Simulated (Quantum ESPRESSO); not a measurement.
# The (001) face of ScSi2 (slab Sc3Si4): surface electronic structure, part 3 of 7

Wanted: the bands by layer, the work function or ionisation potential, and valence spectra of the (001) face of ScSi2 (slab Sc3Si4).

Quantum ESPRESSO 7.5; DFT, PBE, plane waves, ultrasoft GBRV pseudopotentials, scalar-relativistic.

So far. Step 2 (The crystal that the slab is cut from): The run ends at a pressure of 24.88 GPa.

## Step 4: Self-consistent run

The self-consistent run comes first.

The input, scf.in:

```
&control
  calculation = 'scf'
  prefix = 'pes'
  outdir = './tmp'
  pseudo_dir = './pp'
  tprnfor = .true.
/
&system
  ibrav = 0
  nat = 7
  ntyp = 2
  ecutwfc = 40.0
  ecutrho = 200.0
  occupations = 'smearing'
  nbnd = 33
  smearing = 'fd'
  degauss = 0.00367
/
&electrons
  conv_thr = 7e-09
  mixing_beta = 0.3
  electron_maxstep = 120
  mixing_mode = 'local-TF'
/
ATOMIC_SPECIES
Sc 44.9559 sc_pbe_v1.uspp.F.UPF
Si 28.0850 si_pbe_v1.uspp.F.UPF
CELL_PARAMETERS angstrom
 3.660000190 0.000000000 0.000000000
 -1.830000090 3.169651660 0.000000000
 0.000000000 0.000000000 21.740002160
ATOMIC_POSITIONS crystal
Sc 0.000000000 0.000000000 0.671576370
Si 0.333333330 0.666666670 0.588807560
Si 0.666666670 0.333333330 0.588807560
Sc 0.000000000 0.000000000 0.500000000
Si 0.333333330 0.666666670 0.411192440
Si 0.666666670 0.333333330 0.411192440
Sc 0.000000000 0.000000000 0.328423630
K_POINTS automatic
12 12 1 0 0 0
```

Started as:

```
$ OMP_NUM_THREADS=1 mpirun -n 8 pw.x -nk 8 -in scf.in > scf.out
```

What it wrote:

```text
[banner, memory and clock lines left out]
Program PWSCF v.7.5 starts

          URL

     Message from routine setup:
     using ibrav=0 with symmetry is DISCOURAGED, use correct ibrav instead

     G-vector sticks info

     bravais-lattice index     =            0
     lattice parameter (alat)  =       6.9164  a.u.
     unit-cell volume          =    1701.9580 (a.u.)^3
     number of atoms/cell      =            7
     number of atomic types    =            2
     number of electrons       =        49.00
     number of Kohn-Sham states=           33
     kinetic-energy cutoff     =      40.0000  Ry
     charge density cutoff     =     200.0000  Ry
     scf convergence threshold =      7.0E-09
     mixing beta               =       0.3000
     number of iterations used =            8  local-TF  mixing
     Exchange-correlation= SLA  PW   PBE  PBE
                           (   1   4   3   4   0   0   0)

     celldm(1)=   6.916398  celldm(2)=   0.000000  celldm(3)=   0.000000
     celldm(4)=   0.000000  celldm(5)=   0.000000  celldm(6)=   0.000000

     crystal axes: (cart. coord. in units of alat)
               a(1) = (   1.000000   0.000000   0.000000 )
               a(2) = (  -0.500000   0.866025   0.000000 )
               a(3) = (   0.000000   0.000000   5.939891 )

     reciprocal axes: (cart. coord. in units 2 pi/alat)
               b(1) = (  1.000000  0.577351 -0.000000 )
               b(2) = (  0.000000  1.154701  0.000000 )
               b(3) = (  0.000000 -0.000000  0.168353 )

     PseudoPot. # 1 for Sc read from file:
     ./pp/sc_pbe_v1.uspp.F.UPF
     Pseudo is Ultrasoft + core correction, Zval = 11.0
     Generated by new atomic code, or converted to UPF format
     Using radial grid of  849 points,  6 beta functions with:
                l(1) =   0
                l(2) =   0
                l(3) =   1
                l(4) =   1
                l(5) =   2
                l(6) =   2
     Q(r) pseudized with  6 coefficients,  rinner =    1.200   1.200   1.200
                                                       1.200   1.200

     PseudoPot. # 2 for Si read from file:
     ./pp/si_pbe_v1.uspp.F.UPF
     Pseudo is Ultrasoft + core correction, Zval =  4.0
     Generated by new atomic code, or converted to UPF format
     Using radial grid of  899 points,  6 beta functions with:
                l(1) =   0
                l(2) =   0
                l(3) =   1
                l(4) =   1
                l(5) =   2
                l(6) =   2
     Q(r) pseudized with  8 coefficients,  rinner =    0.900   0.900   0.900
                                                       0.900   0.900

     atomic species   valence    mass     pseudopotential
     Sc               11.00    44.95590     Sc( 1.00)
     Si                4.00    28.08500     Si( 1.00)

     24 Sym. Ops., with inversion, found

   Cartesian axes

     site n.     atom                  positions (alat units)
         1        Sc     tau(   1) = (   0.0000000   0.0000000   3.9890904  )
         2        Si     tau(   2) = (  -0.0000000   0.5773500   3.4974527  )
         3        Si     tau(   3) = (   0.5000000   0.2886750   3.4974527  )
         4        Sc     tau(   4) = (   0.0000000   0.0000000   2.9699455  )
         5        Si     tau(   5) = (  -0.0000000   0.5773500   2.4424383  )
         6        Si     tau(   6) = (   0.5000000   0.2886750   2.4424383  )
         7        Sc     tau(   7) = (   0.0000000   0.0000000   1.9508006  )

     number of k points=    19  Fermi-Dirac smearing, width (Ry)=  0.0037
                       cart. coord. in units 2pi/alat
        k(    1) = (   0.0000000   0.0000000   0.0000000), wk =   0.0138889
        k(    2) = (   0.0000000   0.0962251   0.0000000), wk =   0.0833333
        k(    3) = (   0.0000000   0.1924502   0.0000000), wk =   0.0833333
        k(    4) = (   0.0000000   0.2886753   0.0000000), wk =   0.0833333
        k(    5) = (   0.0000000   0.3849004   0.0000000), wk =   0.0833333
        k(    6) = (   0.0000000   0.4811254   0.0000000), wk =   0.0833333
        k(    7) = (   0.0000000  -0.5773505   0.0000000), wk =   0.0416667
        k(    8) = (   0.0833333   0.1443376   0.0000000), wk =   0.0833333
        k(    9) = (   0.0833333   0.2405627   0.0000000), wk =   0.1666667
        k(   10) = (   0.0833333   0.3367878   0.0000000), wk =   0.1666667
        k(   11) = (   0.0833333   0.4330129   0.0000000), wk =   0.1666667
        k(   12) = (   0.0833333   0.5292380   0.0000000), wk =   0.1666667
        k(   13) = (   0.1666667   0.2886753   0.0000000), wk =   0.0833333
        k(   14) = (   0.1666667   0.3849004   0.0000000), wk =   0.1666667
        k(   15) = (   0.1666667   0.4811254   0.0000000), wk =   0.1666667
        k(   16) = (   0.1666667   0.5773505   0.0000000), wk =   0.0833333
        k(   17) = (   0.2500000   0.4330129   0.0000000), wk =   0.0833333
        k(   18) = (   0.2500000   0.5292380   0.0000000), wk =   0.1666667
        k(   19) = (   0.3333333   0.5773505   0.0000000), wk =   0.0277778

     Dense  grid:    81317 G-vectors     FFT dimensions: (  32,  32, 192)

     Smooth grid:    58017 G-vectors     FFT dimensions: (  27,  27, 180)

     Check: negative core charge=   -0.000002

     Initial potential from superposition of free atoms

     starting charge      48.9901, renormalised to      49.0000

     negative rho (up, down):  8.899E-04 0.000E+00
     Starting wfcs are   55 randomized atomic wfcs

     per-process dynamical memory:    87.9 Mb

     Self-consistent Calculation

     iteration #  1     ecut=    40.00 Ry     beta= 0.30
     Davidson diagonalization with overlap
     ethr =  1.00E-02,  avg # of iterations =  3.9

     negative rho (up, down):  3.716E-05 0.000E+00

     total energy              =    -321.48249330 Ry
     estimated scf accuracy    <       2.46177063 Ry

     iteration #  2     ecut=    40.00 Ry     beta= 0.30
     Davidson diagonalization with overlap
     ethr =  5.02E-03,  avg # of iterations =  1.0

     negative rho (up, down):  5.351E-03 0.000E+00

     total energy              =    -320.97680800 Ry
     estimated scf accuracy    <       1.91602916 Ry

     iteration #  3     ecut=    40.00 Ry     beta= 0.30
     Davidson diagonalization with overlap
     ethr =  3.91E-03,  avg # of iterations =  3.9

     total energy              =    -321.11074612 Ry
     estimated scf accuracy    <       2.04979876 Ry

     iteration #  4     ecut=    40.00 Ry     beta= 0.30
     Davidson diagonalization with overlap
     ethr =  3.91E-03,  avg # of iterations =  2.2

[...]
ethr =  6.38E-06,  avg # of iterations =  3.6

     negative rho (up, down):  1.264E-03 0.000E+00

     total energy              =    -321.31205712 Ry
     estimated scf accuracy    <       0.01819611 Ry

     iteration # 13     ecut=    40.00 Ry     beta= 0.30
     Davidson diagonalization with overlap
     ethr =  6.38E-06,  avg # of iterations =  5.9

     negative rho (up, down):  9.243E-04 0.000E+00

     total energy              =    -321.31399871 Ry
     estimated scf accuracy    <       0.00157376 Ry

     iteration # 14     ecut=    40.00 Ry     beta= 0.30
     Davidson diagonalization with overlap
     ethr =  3.21E-06,  avg # of iterations =  2.1

     negative rho (up, down):  6.156E-04 0.000E+00

     total energy              =    -321.31412521 Ry
     estimated scf accuracy    <       0.00020642 Ry

     iteration # 15     ecut=    40.00 Ry     beta= 0.30
     Davidson diagonalization with overlap
     ethr =  4.21E-07,  avg # of iterations =  3.7

     negative rho (up, down):  7.580E-04 0.000E+00

     total energy              =    -321.31416576 Ry
     estimated scf accuracy    <       0.00001418 Ry

     iteration # 16     ecut=    40.00 Ry     beta= 0.30
     Davidson diagonalization with overlap
     ethr =  2.89E-08,  avg # of iterations =  5.9

     negative rho (up, down):  7.344E-04 0.000E+00

     total energy              =    -321.31415198 Ry
     estimated scf accuracy    <       0.00010897 Ry

     iteration # 17     ecut=    40.00 Ry     beta= 0.30
     Davidson diagonalization with overlap
     ethr =  2.89E-08,  avg # of iterations =  4.9

     negative rho (up, down):  7.809E-04 0.000E+00

     total energy              =    -321.31416383 Ry
     estimated scf accuracy    <       0.00000295 Ry

     iteration # 18     ecut=    40.00 Ry     beta= 0.30
     Davidson diagonalization with overlap
     ethr =  6.02E-09,  avg # of iterations =  2.2

     negative rho (up, down):  7.821E-04 0.000E+00

     total energy              =    -321.31416391 Ry
     estimated scf accuracy    <       0.00000069 Ry

     iteration # 19     ecut=    40.00 Ry     beta= 0.30
     Davidson diagonalization with overlap
     ethr =  1.40E-09,  avg # of iterations =  4.3

     negative rho (up, down):  7.819E-04 0.000E+00

     total energy              =    -321.31416411 Ry
     estimated scf accuracy    <       0.00000021 Ry

     iteration # 20     ecut=    40.00 Ry     beta= 0.30
     Davidson diagonalization with overlap
     ethr =  4.26E-10,  avg # of iterations =  4.2

     negative rho (up, down):  7.817E-04 0.000E+00

     total energy              =    -321.31416415 Ry
     estimated scf accuracy    <       0.00000002 Ry

     iteration # 21     ecut=    40.00 Ry     beta= 0.30
     Davidson diagonalization with overlap
     ethr =  3.46E-11,  avg # of iterations =  5.6

     negative rho (up, down):  7.822E-04 0.000E+00

     End of self-consistent calculation

          k = 0.0000 0.0000 0.0000 (  7157 PWs)   bands (ev):

   -46.5176 -46.5176 -46.0946 -25.2840 -25.2813 -25.0790 -25.0790 -25.0790
   -25.0790 -24.8348 -24.7171 -24.7171 -10.1850  -9.7404  -3.2799  -1.7676
     0.0950   0.0950   0.4799   0.4800   1.2633   2.4802   2.4802   2.7965
     3.2102   3.2102   3.3664   3.9227   3.9424   3.9424   4.8663   4.8663
     4.9165

          k = 0.0000 0.0962 0.0000 (  7196 PWs)   bands (ev):

   -46.5170 -46.5170 -46.0939 -25.2826 -25.2800 -25.0865 -25.0865 -25.0808
   -25.0808 -24.8330 -24.7255 -24.7191 -10.0892  -9.6566  -3.1750  -1.6857
    -0.4787  -0.1779  -0.0463   0.2039   1.3463   2.5424   2.8028   2.8110
     2.8273   3.3845   3.6565   3.8390   4.0338   4.0758   4.7291   4.9249
     5.1576

          k = 0.0000 0.1925 0.0000 (  7212 PWs)   bands (ev):

   -46.5152 -46.5152 -46.0920 -25.2787 -25.2762 -25.1068 -25.1067 -25.0856
   -25.0856 -24.8280 -24.7483 -24.7243  -9.8046  -9.4075  -2.8692  -1.6866
    -1.5206  -1.3793  -0.3685  -0.3107   1.5333   2.4025   2.4230   2.8337
     3.0693   3.5211   3.7858   4.2490   4.2519   4.3074   4.5972   4.9080
     5.2779

          k = 0.0000 0.2887 0.0000 (  7256 PWs)   bands (ev):

   -46.5128 -46.5128 -46.0894 -25.2733 -25.2711 -25.1344 -25.1343 -25.0922
   -25.0921 -24.8212 -24.7792 -24.7315  -9.3402  -9.0000  -3.0403  -2.8155
    -2.3730  -1.0738  -0.7923  -0.7175   1.5052   2.0952   2.1088   2.6883
     2.8906   3.9897   4.2025   4.2351   4.6129   4.7409   4.8199   4.9335
     5.3773

          k = 0.0000 0.3849 0.0000 (  7278 PWs)   bands (ev):

[...]
5.4269

          k = 0.0000 0.4811 0.0000 (  7282 PWs)   bands (ev):

[...]
5.7126

          k = 0.0000-0.5774 0.0000 (  7278 PWs)   bands (ev):

[...]
5.8984

          k = 0.0833 0.1443 0.0000 (  7201 PWs)   bands (ev):

[...]
5.1434

          k = 0.0833 0.2406 0.0000 (  7246 PWs)   bands (ev):

[...]
5.4226

          k = 0.0833 0.3368 0.0000 (  7282 PWs)   bands (ev):

[...]
5.5268

          k = 0.0833 0.4330 0.0000 (  7292 PWs)   bands (ev):

[...]
5.6487

          k = 0.0833 0.5292 0.0000 (  7288 PWs)   bands (ev):

[...]
5.8747

          k = 0.1667 0.2887 0.0000 (  7287 PWs)   bands (ev):

[...]
5.7102

          k = 0.1667 0.3849 0.0000 (  7287 PWs)   bands (ev):

[...]
5.6457

          k = 0.1667 0.4811 0.0000 (  7298 PWs)   bands (ev):

[...]
5.8923

          k = 0.1667 0.5774 0.0000 (  7283 PWs)   bands (ev):

[...]
6.0141

          k = 0.2500 0.4330 0.0000 (  7311 PWs)   bands (ev):

[...]
5.8337

          k = 0.2500 0.5292 0.0000 (  7289 PWs)   bands (ev):

   -46.5071 -46.5071 -46.0832 -25.2602 -25.2584 -25.1696 -25.1695 -25.1379
   -25.1378 -24.8177 -24.8050 -24.7823  -7.0671  -6.9858  -5.8772  -5.7447
    -3.4192  -3.0349  -0.3518   0.3634   0.3721   1.2142   3.1977   3.6199
     3.6820   3.8458   4.5284   4.9385   5.2199   5.3801   5.4520   5.8601
     5.9838

          k = 0.3333 0.5774 0.0000 (  7227 PWs)   bands (ev):

   -46.5068 -46.5068 -46.0828 -25.2594 -25.2577 -25.1560 -25.1560 -25.1559
   -25.1559 -24.8041 -24.8025 -24.8025  -6.4163  -6.4163  -6.3495  -6.3495
    -3.7445  -3.2645   0.0540   0.0540   0.7933   0.7933   3.5744   3.5744
     3.8111   3.8111   4.7372   4.9218   5.0600   5.3073   5.3074   5.7934
     6.1966

     the Fermi energy is     3.4371 ev

!    total energy              =    -321.31416416 Ry
     estimated scf accuracy    <          3.4E-09 Ry
     smearing contrib. (-TS)   =      -0.00298784 Ry
     internal energy E=F+TS    =    -321.31117632 Ry

     The total energy is F=E-TS. E is the sum of the following terms:
     one-electron contribution =   -1654.07374434 Ry
     hartree contribution      =     830.29576314 Ry
     xc contribution           =     -58.24931807 Ry
     ewald contribution        =     560.71612295 Ry

     convergence has been achieved in  21 iterations

     negative rho (up, down):  7.822E-04 0.000E+00

     Forces acting on atoms (cartesian axes, Ry/au):

     atom    1 type  1   force =     0.00000000    0.00000000    0.00003116
     atom    2 type  2   force =     0.00000000    0.00000000    0.00000214
     atom    3 type  2   force =    -0.00000000   -0.00000000    0.00000214
     atom    4 type  1   force =     0.00000000   -0.00000000   -0.00000000
     atom    5 type  2   force =     0.00000000    0.00000000   -0.00000214
     atom    6 type  2   force =    -0.00000000   -0.00000000   -0.00000214
     atom    7 type  1   force =     0.00000000    0.00000000   -0.00003116

     Total force =     0.000044     Total SCF correction =     0.000216
     SCF correction compared to forces is large: reduce conv_thr to get better values

     XML data file, charge density, pseudopotentials, collected wavefunctions

                                        0.00s GPU  (     328 calls)
```

Wall time 37 s (8 MPI ranks of Arm Neoverse V2, shared host); 4.9 min of CPU time.

## Step 5: Planar potential and vacuum level

pp.x writes the bare plus Hartree potential and average.x takes its planar mean, whose flat part in the vacuum is the vacuum level.

The input, pp.in:

```
&inputpp
  prefix = 'pes'
  outdir = './tmp'
  filplot = 'v.dat'
  plot_num = 11
/
```

The input, average.in:

```
1
v.dat
1.0
400
3
3.779
```

Started as:

```
$ OMP_NUM_THREADS=1 pp.x -in pp.in > pp.out
$ OMP_NUM_THREADS=1 average.x < average.in > average.out
```

What it wrote:

```text
[banner, memory and clock lines left out]
Program POST-PROC v.7.5 starts

          URL

     ./tmp/pes.save/

     IMPORTANT: XC functional enforced from input :
     Exchange-correlation= PBE
                           (   1   4   3   4   0   0   0)
     Any further DFT definition will be discarded
     Please, verify this is what you really want

     G-vector sticks info

     Check: negative core charge=   -0.000002

     negative rho (up, down):  7.822E-04 0.000E+00

     Calling punch_plot, plot_num =  11
     Writing data to file  v.dat
     Message from routine chdens:
     namelist plot not found or invalid, exiting
```

Wall time 2 s (1 MPI rank).

This step gave:

```
work function, upper face : 3.828 eV
work function, lower face : 3.828 eV
```

From the Fermi level. The planar mean, electrostatic potential by z:

| z (Å) | planar mean, electrostatic potential (eV) |
| --- | --- |
| 0.0 | 3.83 |
| 0.5 | 3.83 |
| 1.0 | 3.83 |
| 1.5 | 3.83 |
| 2.0 | 3.83 |
| 2.5 | 3.83 |
| 3.0 | 3.82 |
| 3.5 | 3.80 |
| 4.0 | 3.76 |
| 4.5 | 3.63 |
| 5.0 | 3.30 |
| 5.5 | 2.47 |
| 6.0 | 0.576 |
| 6.5 | -4.12 |
| 7.0 | -9.63 |
| 7.5 | -7.93 |
| 8.0 | -4.81 |
| 8.5 | -12.9 |
| 9.0 | -18.8 |
| 9.5 | -9.78 |
| 10.0 | -3.54 |
| 10.5 | -7.58 |
| 11.0 | -9.61 |
| 11.5 | -4.89 |
| 12.0 | -5.07 |
| 12.5 | -15.8 |
| 13.0 | -17.6 |
| 13.5 | -7.20 |
| 14.0 | -5.71 |
| 14.5 | -9.87 |
| 15.0 | -7.16 |
| 15.5 | -1.16 |
| 16.0 | 1.75 |
| 16.5 | 2.99 |
| 17.0 | 3.51 |
| 17.5 | 3.71 |
| 18.0 | 3.79 |
| 18.5 | 3.81 |
| 19.0 | 3.82 |
| 19.5 | 3.83 |
| 20.0 | 3.83 |
| 20.5 | 3.83 |
| 21.0 | 3.83 |
| 21.5 | 3.83 |

[end of part 3 of 7]

[Logs are printed without paths, hosts, clocks, repeated set-up lines and the standing remarks that a program may print on its own settings, such as how far it seeks lower states.]

[Hosts, paths, dates, database ids (printed as entryN), source tags and the programs' standing remarks are cut or masked in the printed files.]

[Maps of the electrostatic potential energy from the unnamed code leave out the sawtooth potential of an applied field or a dipole correction, so their vacuum need not be flat; work functions include it.]
